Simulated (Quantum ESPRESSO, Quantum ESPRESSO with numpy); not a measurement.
# Band extrema and thermoelectric coefficients of SnO2, part 8 of 8

Aim: where do the bands of SnO2 have their extrema, how heavy are electrons and holes, and what Seebeck coefficient follows?

Quantum ESPRESSO 7.5; DFT PBEsol, scalar-relativistic, plane waves, GBRV ultrasoft pseudopotentials.

So far. Step 6 (Bands along a path): On this path the gap is indirect, 0.92 eV, with the valence top between X and M and the conduction bottom at Γ. The least direct gap is 0.99 eV. Step 9 (Curvature at the band edges): The refined gap is 0.911 eV, 6 meV under the value on the ground-state mesh, which misses an extremum.

## Step 10: Transport from the interpolated bands

Boltzmann transport with one relaxation time: doping only moves the chemical potential, and τ drops out of the Seebeck and Hall coefficients.

This step: DFT PBEsol, scalar-relativistic, plane waves, GBRV ultrasoft pseudopotentials (Quantum ESPRESSO with numpy post-processing).

Numbers from this step:

| Item | Value |
| --- | --- |
| hole density-of-states mass at 300 K | 15.5 m_e, all valleys |
| electron density-of-states mass at 300 K | 0.154 m_e, all valleys; rough where light |
| gap used | 0.9108 eV |

Rigid bands, constant relaxation time; rows that the mesh does not resolve are left out; x, y and z agree. Transport, by row:

```
T (K)  doping (cm^-3, + holes)  mu - E_VBM (eV)  S x (uV/K)  sigma/tau x (1/(Ω m s))  kappa_e/tau x (W/(m K s))  S² sigma/tau x (W/(m K² s))  R_H, B along z (cm³/C)  Lorenz number (1e-8 V²/K²)  conductivity mass (m_e)  minority/majority carriers  mean S with tau ~ 1/DOS (uV/K)
  300                 -3.00e20            1.686       -12.7                  3.16e19                    2.27e14                       5.12e9                 -0.0206                        2.39                    0.267                    2.40e-28                            -1.5
  300                  1.00e17           0.2491        1011                  9.65e14                     3.81e9                       9.86e8                    54.6                        1.31                     2.92                    1.20e-10                           985.7
  300                  1.00e18           0.1896       812.5                  9.65e15                    3.81e10                       6.37e9                    5.46                        1.31                     2.92                    1.20e-12                           787.2
  300                  3.00e18           0.1612       717.8                  2.90e16                    1.14e11                      1.49e10                    1.82                        1.32                     2.92                    1.30e-13                           692.6
  300                  1.00e19             0.13       614.1                  9.65e16                    3.81e11                      3.64e10                   0.546                        1.32                     2.92                    1.20e-14                           588.9
  300                  3.00e19           0.1015       519.5                  2.89e17                    1.14e12                      7.80e10                   0.182                        1.32                     2.92                    1.30e-15                           494.4
  300                  1.00e20           0.0699       415.9                  9.61e17                    3.81e12                      1.66e11                  0.0546                        1.32                     2.93                    1.10e-16                           391.4
  300                  3.00e20           0.0403       321.7                  2.86e18                    1.15e13                      2.96e11                  0.0182                        1.34                     2.96                    1.20e-17                           298.5
  300                  1.00e21           0.0048       219.7                  9.24e18                    3.85e13                      4.46e11                 0.00548                        1.39                     3.05                    9.10e-19                           200.6
  600                 -3.00e20            1.681       -27.1                  3.11e19                    4.46e14                      2.28e10                 -0.0208                        2.39                    0.272                    9.60e-14                             1.6
  600                 -1.00e20            1.329       -50.5                  1.28e19                    1.79e14                      3.27e10                 -0.0627                        2.34                     0.22                    2.60e-10                           -12.8
  600                 -3.00e18           0.9009      -254.2                  4.90e17                    5.58e12                      3.17e10                    -2.1                         1.9                    0.173                     3.50e-5                          -203.6
  600                 -1.00e18           0.8366      -344.8                  1.65e17                    1.85e12                      1.96e10                   -6.28                        1.87                    0.171                     3.60e-4                          -292.7
  600                 -1.00e17            0.716      -535.2                  1.72e16                    2.51e11                       4.94e9                   -60.3                        2.43                        -                       0.036                          -485.6
  600                  1.00e17           0.5437       237.7                  1.41e15                    7.60e11                     79700000                    -307                        89.7                        -                       0.036                          -768.8
  600                  1.00e18           0.4265         857                  7.71e15                    1.91e11                       5.66e9                    4.45                        4.14                     3.66                     3.90e-4                          -567.8
  600                  3.00e18           0.3697       776.4                  2.29e16                    2.07e11                      1.38e10                    1.84                        1.51                     3.69                     4.30e-5                           347.6
  600                  1.00e19           0.3075       674.2                  7.64e16                    5.50e11                      3.47e10                   0.566                         1.2                     3.69                     3.90e-6                           617.7
  600                  3.00e19           0.2505       579.7                  2.29e17                    1.61e12                      7.70e10                   0.189                        1.17                     3.69                     4.30e-7                           562.9
  600                  1.00e20           0.1879         476                  7.62e17                    5.37e12                      1.73e11                  0.0567                        1.17                      3.7                     3.80e-8                           463.9
  600                  3.00e20             0.13       381.4                  2.27e18                    1.61e13                      3.31e11                  0.0189                        1.18                     3.72                     4.20e-9                             370
  600                  1.00e21           0.0639         278                  7.43e18                    5.41e13                      5.74e11                 0.00566                        1.21                     3.79                    3.50e-10                           267.7
  900                 -3.00e20            1.674       -40.9                  3.08e19                    6.49e14                      5.14e10                  -0.021                        2.34                    0.275                     8.90e-9                            -2.3
  900                 -1.00e20            1.318       -74.5                  1.26e19                    2.53e14                      6.99e10                 -0.0629                        2.23                    0.224                     2.60e-6                           -28.1
  900                 -3.00e19            1.085      -135.9                  4.30e18                    7.92e13                      7.93e10                   -0.21                        2.05                    0.197                     1.80e-4                             -86
  900                 -1.00e19           0.9497        -212                  1.52e18                    2.67e13                      6.81e10                  -0.629                        1.96                    0.187                       0.003                          -158.9
  900                 -3.00e18           0.8401        -303                  4.84e17                    9.54e12                      4.44e10                   -2.01                        2.19                        -                        0.04                          -249.8
  900                 -1.00e18           0.7679      -364.2                  2.07e17                    6.90e12                      2.74e10                   -4.71                        3.71                        -                        0.24                          -352.6
  900                 -1.00e17           0.7175      -383.6                  1.14e17                    8.31e12                      1.67e10                   -8.36                        8.13                        -                        0.86                          -406.1
  900                  1.00e17           0.7055      -380.4                  9.88e16                    9.04e12                      1.43e10                   -9.49                        10.2                        -                        0.86                            -419
  900                  1.00e18           0.6565      -298.1                  5.92e16                    1.34e13                       5.26e9                   -14.1                        25.2                        -                        0.25                          -474.6
  900                  3.00e18           0.5896        96.6                  4.19e16                    1.84e13                       3.91e8                   -11.7                        48.7                        -                       0.044                          -550.9
  900                  1.00e19           0.4994       575.5                  7.17e16                    1.11e13                      2.37e10                  -0.835                        17.2                     3.95                      0.0043                          -611.5
  900                  3.00e19           0.4144         595                  1.96e17                    5.61e12                      6.95e10                   0.126                        3.18                     4.31                     4.80e-4                          -439.1
  900                  1.00e20           0.3206       505.6                  6.46e17                    7.05e12                      1.65e11                  0.0548                        1.21                     4.36                     4.30e-5                           187.7
  900                  3.00e20           0.2344       412.3                  1.93e18                    1.81e13                      3.28e11                  0.0188                        1.04                     4.38                     4.70e-6                           364.5
  900                  1.00e21           0.1374       308.7                  6.34e18                    5.92e13                      6.04e11                 0.00562                        1.04                     4.45                     4.10e-7                           301.3
```

Mean of the diagonal. Table of Seebeck coefficient by p-type doping:

```
p-type doping (cm^-3)  300 K (μV/K)  600 K (μV/K)  900 K (μV/K)
               1.0e17          1011           238          -380
               1.0e18           812           857          -298
               3.0e18           718           776          96.6
               1.0e19           614           674           576
               3.0e19           520           580           595
               1.0e20           416           476           506
               3.0e20           322           381           412
               1.0e21           220           278           309
```

The density of states has structure finer than the step of the table below, so its rows give means over 0.1 eV, whole bins alone (the curve runs from -1.5 to 2.4 eV). Peaks (eV: height): -1.18: 15.2, -1.04: 22.2, -0.48: 16.2, -0.18: 19.2, -0.14: 14.0, -0.06: 14.3.

Density of states against energy, zero at the valence-band maximum; means over each step:

energy (eV), density of states (states/eV/cell) and a bar:
```
     -1.4        8.3 ##############
     -1.3        8.7 ##############
     -1.2       13.6 #######################
     -1.1       14.2 ########################
     -1.0       18.1 ##############################
     -0.9        9.3 ###############
     -0.8        4.2 #######
     -0.7        3.9 ######
     -0.6       10.4 #################
     -0.5       12.6 #####################
     -0.4       11.5 ###################
     -0.3       10.8 ##################
     -0.2       14.9 #########################
     -0.1       12.8 #####################
      0.0        4.4 #######
      0.1        0.0 
      0.2        0.0 
      0.3        0.0 
      0.4        0.0 
      0.5        0.0 
      0.6        0.0 
      0.7        0.0 
      0.8        0.0 
      0.9        0.0 
      1.0        0.0 
      1.1        0.0 
      1.2        0.0 
      1.3        0.1 
      1.4        0.1 
      1.5        0.1 
      1.6        0.1 
      1.7        0.1 
      1.8        0.1 
      1.9        0.1 
      2.0        0.1 
      2.1        0.2 
      2.2        0.2 
      2.3        0.2
```

The hot, lightly doped rows show conduction by both carriers. Its onset is set by the gap, which a semilocal level does not get right.

Settings: bands on 8×8×8 points, 295 star functions (5 a point), sums on 50×50×50; no shift of the gap.

The thermal density-of-states mass of electrons, 0.15 mₑ, differs from 0.14 mₑ from the curvature and the valley count: higher valleys or non-parabolic bands add states within kT.

## Step 11: What came out

```yaml
gap: 0.911 eV, indirect
valence_band_maximum: k = (0, 0.13, 0.38)
conduction_band_minimum: Γ
electron_masses_m: 0.136, 0.136, 0.136
hole_masses_m: 1.56, 1.76, 8.06
hole_valleys: 12
seebeck_coefficient_at_300_k_p_type_1e19_cm_minus3_x_y_z: 614, 614, 614 µV/K
```

In words: SnO2 has an indirect gap of 0.91 eV at this level, from k = (0, 0.13, 0.38) to Γ, with conductivity masses of 0.14 mₑ (from the curvature) for electrons and 2.2 mₑ for holes. The conduction valley is nearly isotropic. At low doping and high temperature, carriers excited across this gap cut the Seebeck coefficient and raise the Lorenz number. Between 1e17 and 1e18 cm⁻³ the Seebeck coefficient of holes falls by 198 µV/K, the (k/e) ln 10 = 198 µV/K a decade of a non-degenerate gas. At 300 K and 1e18 cm⁻³ the holes give a Lorenz number of 1.31e-8 V²/K², against 1.86e-8 for one parabolic band: bands that are flat along one direction or narrow against kT pull it down (1.49e-8 in two dimensions). Semilocal functionals usually give gaps that are too small, and light masses that are too light along with them. Spin–orbit coupling is left out, which can shift and split bands of the heavier elements.

Measured cost of this study's runs, whether or not they are used above (Quantum ESPRESSO's pw.x, PBEsol, SnO2, 12 atoms, cutoff 45 Ry), all on 8 MPI ranks of Arm Neoverse V2, shared host:

| run | k-mesh | dense mesh | runs | wall time |
| --- | --- | --- | --- | --- |
| SCF | 4×4×4 | – | 1 | 16 s |
| cell relaxation | 6×6×6 | – | 1 | 3.5 min |
| SCF | 6×6×6 | – | 1 | 28 s |
| states at fixed density | 8×8×8 | 8×8×8 | 1 | 35 s |
| bands at fixed density | – | – | 4 | 17 to 77 s each |

Each time is that of one step. Some steps read the files of earlier runs, which need not all be listed here.

[Launcher and loader lines and one remark on files are left out of these logs.]

[Logs are printed without paths, hosts, clocks, repeated set-up lines and the standing remarks that a program may print on its own settings, such as how far it seeks lower states.]

[Hosts, paths, dates, database ids (printed as entryN), source tags and the programs' standing remarks are cut or masked in the printed files.]
